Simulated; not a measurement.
# The vacancy V_O in ZnO (P6_3mc) at charge +1, part 2 of 2

Wanted: the geometry of V_O at charge +1 in ZnO (P6_3mc), and the states that it brings. We take a cell of 72 host atoms with 1 O taken out.

Plane-wave PAW DFT, r2SCAN; relaxation and single points of a defect supercell at fixed charge in a uniform background.

So far: The starting structure; Relaxation, r2SCAN.

## (3) Single point on the relaxed structure

Level of this step: plane-wave PAW DFT, r2SCAN; single point of a charged defect supercell on the structure relaxed with r2SCAN; PAW set soft_1.

Defect states can disperse in a cell of this size, so the energy is taken again at a 2×2×2 shifted mesh, on the relaxed structure. This run also reports how far each state near the gap is spread, and the spin density at the nuclei.

The sampling is now a 2×2×2 shifted mesh.

qp1_M1.point/input.yaml reads:

```yaml
crystal:
  checkpoint: "../qp1_M1.relax.run"
  host: checkpoint
total_charge: 1
basis:
  ecutwfc: 500
  xc_grid: 2
hamiltonian:
  xc: r2scan
  pseudopotentials: { kind: paw, paw: { folder: soft_1 } }
kpoints:
  mp_grid: { grid: [2, 2, 2], shift: [0.5, 0.5, 0.5] }
magnetization:
  spin_polarized: true
  initial_magnetization: 1
  spin_locking: { lock_magnetization: hard }
scf:
  occupations: { method: fermi_dirac, width: 0.01 }
  max_iter: 60
output:
  forces: true
  eigenvalues: true
  charged_corrections:
    epsilon: [5.3, 5.3, 5.34]
    static_epsilon: [10.07, 10.07, 10.93]
    defect_position: [0.555556, 0.444444, 0.439946]
  eigenstates: { localisation: true }
  populations: true
  efg: {}
checkpoint:
  read: "../qp1_M1.relax.run"
  write: "../qp1_M1.point.run"
  compress: false
  write_wavefunctions: false
  write_every: 100000
```

On the command line:

```console
> dft run input.yaml --threads 4 --pin off --max-ram 15073MiB --backend cpu --events-out ev --progress --plain --runs-dir out
```

Numbers of over 12 decimals in the logs are rounded to 6 here.

The log of the run:

```text
[...]
crystal.checkpoint: the structure is that of <dir>, a `relax` run, at its step 6: its result, under r2scan at a charge of 1 e; 71 atoms read, 0 with a starting moment; crystal.structure_sha256 for this input is
[...]
Crystal: 71 atoms, lattice volume = 812.558 Å³
Basis set: ecut = 500 eV, 20719 PW (Γ), exchange–correlation on 144×144×150 points (8 copies of the dense FFT grid, shifted against one another)
Bands: 392, of which v1, the nominal top of the filled ones, is band 321 counted from 1 (320 counted from 0)
Symmetry: 1 space group operations
[...]
k-points: 4 of 8 (time reversal used)
[...]
Stability of the state it starts from, as read at its close in the collinear treatment: not read, because the mixer in use, unlike msr1, does not test its closes by its own steps (another_mixer); its run was given moments
Starting moments: Σ|m| = 1 μB on 71 of 71 sites; this step starts from the density that it was given
[...]
SCF iter  10: F=-139654.811372 eV  HF=-139654.811372 eV  |F-HF|=6.23e-9  |Δ(HF+E_count)|=   5.67e-8  Δρ=1.17e-6 (↑1.16e-6 ↓1.17e-6)  dr2=3.05e-8  dr2_τ=3.79e-10  dr2_m=2.84e-10  M=1.000 μB ∫|m|=1.103 μB  ethr=1.56e-11  ⟨swp⟩=3.0  Hψ=8139  notcnv=0
SCF 1 converged in 10 iterations: F = -139654.811372 eV  dr2 = 3.05e-8
[...]
this state was not tested for a lower state beside it, because the mixer in use, unlike msr1, does not test its closes by its own steps (another_mixer; see scf.mixing.algorithm and scf.lower_state_search)
SCF converged after 10 iterations
Magnetization: 1.0000 μB (321.0000 up, 320.0000 down)
Absolute magnetization: 1.1171 μB (∫|ρ↑−ρ↓|, with the PAW one-centre terms)
[...]
Per-site moments (μB) at R_I (Å): [(0.000807939, 0.797006), (0.000554305, 0.799236), (0.025877, 0.793043), [... 68 left out ...]
Free energy (F): -139654.811372 eV
[...]
Internal energy: -139654.811372 eV  (E = F + TS)
E sigma→0 (E₀):  -139654.811372 eV
Fermi energy:    7.989435 (↑ 8.776100, ↓ 7.843307) eV
[...]
--- Forces (eV/Å), atoms counted from 1 ---
  atom   1  Zn    -0.01504930    -0.00035435     0.01220764
  atom   2  Zn     0.00854795    -0.00489308     0.01128162
  [... 25 atoms left out ...]
  atom  28  O      0.00442728     0.00658279    -0.00892450
  [... 1 atom left out ...]
  atom  30  Zn    -0.01341502    -0.00047500    -0.00334868
  [... 1 atom left out ...]
  atom  32  O      0.01346220    -0.00147022    -0.00699321
  atom  33  Zn     0.00078955    -0.00212587    -0.00706142
  [... 1 atom left out ...]
  atom  35  O      0.00344714    -0.00608316     0.00292969
  [... 1 atom left out ...]
  atom  37  Zn    -0.01184246     0.00072307     0.00170620
  [... 1 atom left out ...]
  atom  39  O      0.01007235    -0.00107088    -0.01735686
  [... 19 atoms left out ...]
  atom  59  O     -0.00417295    -0.00646175    -0.01541429
  [... 1 atom left out ...]
  atom  61  Zn     0.01737039     0.01725605    -0.00504254
  [... 1 atom left out ...]
  atom  63  O      0.00262809    -0.01127687    -0.01327594
  [... 8 atoms left out ...]
  max |Σ_I F_I| component: 7.91e-3 eV/Å
--- PAW observables at the nuclei: V_zz in 10²¹ V/m², potentials from the cell's mean, atoms counted from 1 ---
  [... 54 lines on atoms farther from the defect left out ...]
  atom  28  O  V_zz =    +2.336497   η = 0.2804   by run symmetry: allowed
            electrostatic potential = -624.337356 V   contact ρ = 2155.338347 e/Å³   contact ρ_s (e/Å³): all electrons +0.107857, valence +0.166721
  [... 2 lines on atoms farther from the defect left out ...]
  atom  30  Zn V_zz =   +10.741389   η = 0.0321   by run symmetry: allowed
[...]
atom  32  O  V_zz =    +1.888943   η = 0.1424   by run symmetry: allowed
[...]
atom  33  Zn V_zz =   +10.416061   η = 0.0019   by run symmetry: allowed
[...]
atom  35  O  V_zz =    +2.376039   η = 0.2876   by run symmetry: allowed
[...]
atom  37  Zn V_zz =   +10.517456   η = 0.0290   by run symmetry: allowed
[...]
atom  39  O  V_zz =    +1.911591   η = 0.1207   by run symmetry: allowed
[...]
atom  59  O  V_zz =    +2.344158   η = 0.2783   by run symmetry: allowed
[...]
atom  61  Zn V_zz =   +10.437396   η = 0.0290   by run symmetry: allowed
[...]
atom  63  O  V_zz =    +1.915763   η = 0.1143   by run symmetry: allowed
[...]
F Makov-Payne    = n/a  (the rows are of the electrons' constant alone; dft place-levels tells what screens the charge)
[...]
--- Band table (eV; the first three rows and the last of 8) ---
[...]
[... further k-points left out ...]
--- Löwdin populations: 71 sites ---
  site symbol       q [e]    m [muB]
     0     Zn     10.5034    -0.0002
     1     Zn     10.5048     0.0003
  [... 25 atoms left out ...]
    27      O      7.3109     0.0363
  [... 1 atom left out ...]
    29     Zn     10.6600     0.0844
  [... 1 atom left out ...]
    31      O      7.3117     0.0299
    32     Zn     10.6741     0.0937
  [... 1 atom left out ...]
    34      O      7.3111     0.0364
  [... 1 atom left out ...]
    36     Zn     10.6628     0.0870
  [... 1 atom left out ...]
    38      O      7.3117     0.0303
  [... 19 atoms left out ...]
    58      O      7.3108     0.0367
  [... 1 atom left out ...]
    60     Zn     10.6635     0.0873
  [... 1 atom left out ...]
    62      O      7.3117     0.0302
  [... 8 atoms left out ...]
  spilling = 0.009534 (of n_electrons = 641.000000)
```

Run time: 8.3 min. Hardware: 4 threads of Arm Neoverse V2, shared host; peak memory 7.8 GiB.

Under r2SCAN at a 2×2×2 shifted mesh the largest force component on this structure is 0.02 eV/Å.

From eigenstates.tsv, first k-point; energies on the run's zero. The participation number counts the atoms that a state is spread over, of 71; bands count from 0.

```
spin  band  energy (eV)  occupation  participation  largest share on  share
down   314        7.005        1.00           47.8               O71   0.05
down   315        7.056        1.00           54.1               O46   0.03
down   316        7.076        1.00           53.9               O15   0.03
down   317        7.098        1.00           50.5               O62   0.04
down   318        7.217        1.00           55.4               O54   0.03
down   319        7.316        1.00           51.9               O23   0.04
down   320        8.420        0.00           13.6              Zn33   0.13
down   321       10.278        0.00           64.7              Zn61   0.04
down   322       10.923        0.00           51.0              Zn37   0.06
down   323       10.992        0.00           47.5              Zn30   0.06
down   324       11.623        0.00           54.6              Zn18   0.04
  up   315        7.042        1.00           53.3               O23   0.03
  up   316        7.064        1.00           53.0               O15   0.03
  up   317        7.086        1.00           49.8               O62   0.05
  up   318        7.204        1.00           54.7               O54   0.03
  up   319        7.305        1.00           50.8               O23   0.04
  up   320        7.733        1.00           16.1              Zn33   0.12
  up   321       10.216        0.00           63.4              Zn61   0.04
  up   322       10.855        0.00           44.3              Zn37   0.07
  up   323       10.912        0.00           42.4              Zn30   0.07
  up   324       11.578        0.00           52.2              Zn61   0.04
  up   325       11.706        0.00           32.9              Zn33   0.09
```

Under r2SCAN at the first k-point of a 2×2×2 shifted mesh, the highest filled state is spin up, spread over 16 of 71 atoms, and the lowest empty one, 0.69 eV above it, is spin down, spread over 14 of 71 atoms.

Löwdin populations of the atoms near the centre, and their excess over far atoms of the same element, which can also hold differences between inequivalent host sites (the log counts sites from 0):

```
atom  distance from the centre (Å)  electrons  excess
Zn33                          1.84     10.674   0.169
Zn61                          1.90     10.664   0.158
Zn37                          1.91     10.663   0.158
Zn30                          1.91     10.660   0.155
 O28                          3.08      7.311  -0.007
 O59                          3.08      7.311  -0.007
 O35                          3.08      7.311  -0.007
 O63                          3.10      7.312  -0.006
```

The atoms' spheres hold 0.52 of the 1 μB, none over 0.04 μB.

Contact couplings A = (2/3) μ0 ge μB gN μN ρs / (2S h), for each element's most abundant magnetic isotope:

```
atom  isotope  distance from the centre (Å)  contact spin density (e/Å³)  A (MHz)
Zn37     67Zn                          1.91                         1.41     58.4
Zn61     67Zn                          1.90                         1.41     58.4
Zn33     67Zn                          1.84                         1.39     57.6
Zn30     67Zn                          1.91                         1.30     53.9
 O59      17O                          3.08                        0.110     -9.8
 O35      17O                          3.08                        0.110     -9.8
 O28      17O                          3.08                        0.108     -9.7
 O39      17O                          3.11                       0.0874     -7.9
 O63      17O                          3.10                       0.0866     -7.8
 O32      17O                          3.11                       0.0854     -7.7
```

From the caveats of place-levels on the r2SCAN run of this state at a 2×2×2 shifted mesh, each cut to its opening words:

- charge +1 (1 μB): its alignment with the host at atomic sites is doubtful: the mean over the far sites moves by -0.0508 eV from their farther parts to their nearer, more than [...]
- charge +1 (1 μB): its displacements don't fall off away from the defect: farther atoms stand 0.017 Å off the host's places
- charge +1 (1 μB): flagged: stability check not made

## (4) Summary of results

```
charge                                                                 : +1
total moment                                                           : 1.00 μB, locked in the input
energy gained in the first finished relaxation of this state as set up : 1.44 eV, from the randomly displaced start
largest displacement from the ideal sites                              : 0.11 Å
atoms nearest to the centre                                            : Zn 1.84, Zn 1.90, Zn 1.91, Zn 1.91, O 3.08, O 3.08, O 3.08, O 3.10, O 3.11, O 3.11 Å
highest filled state at the first k-point                              : spin up, spread over 16 of 71 atoms
lowest empty state at the first k-point                                : 0.69 eV above it, spin down, spread over 14 of 71 atoms
largest contact hyperfine coupling                                     : 58 MHz (67Zn, Zn37)
```

At charge +1 the cell relaxes by 1.44 eV from its start (a figure that depends in part on that start) in its first finished relaxation; after the last one (r2SCAN) atoms stand up to 0.11 Å from the ideal sites; at the first k-point the highest filled state is spread over 16 of 71 atoms and the lowest empty one lies 0.69 eV above it. place-levels (r2SCAN) holds charge +1 at 1 μB, and puts (+2/+1) at 0.39 eV (no change of the lowest state) and (+1/0) at 0.00 eV (no change of the lowest state) above the valence top, with a gap of 1.30 eV. The energy fell by 1.441 eV from the randomly displaced start; against the sites as typed, Zn33 ends farthest off, by 0.11 Å, once the mean shift is taken out. Against a neutral run at the same places, place-levels reads the difference in charge as narrow (1.12 Å where it is widest against the cell, wide from 1.43 Å); the carrier so read can be that of either run. Limits: r2SCAN makes the gap too small and tends to spread out bound carriers.

[Logs are printed without paths, hosts, clocks, repeated set-up lines and the standing remarks that a program may print on its own settings, such as how far it seeks lower states.]

[Hosts, paths, dates, database ids (printed as entryN), source tags and the programs' standing remarks are cut or masked in the printed files.]

[A defect's name tells the site on which it was built; relaxed atoms can leave that site.]

[For some hosts the program warned that the k-mesh of the response run may be too coarse for force constants and the static dielectric constant; such warnings are not shown here.]
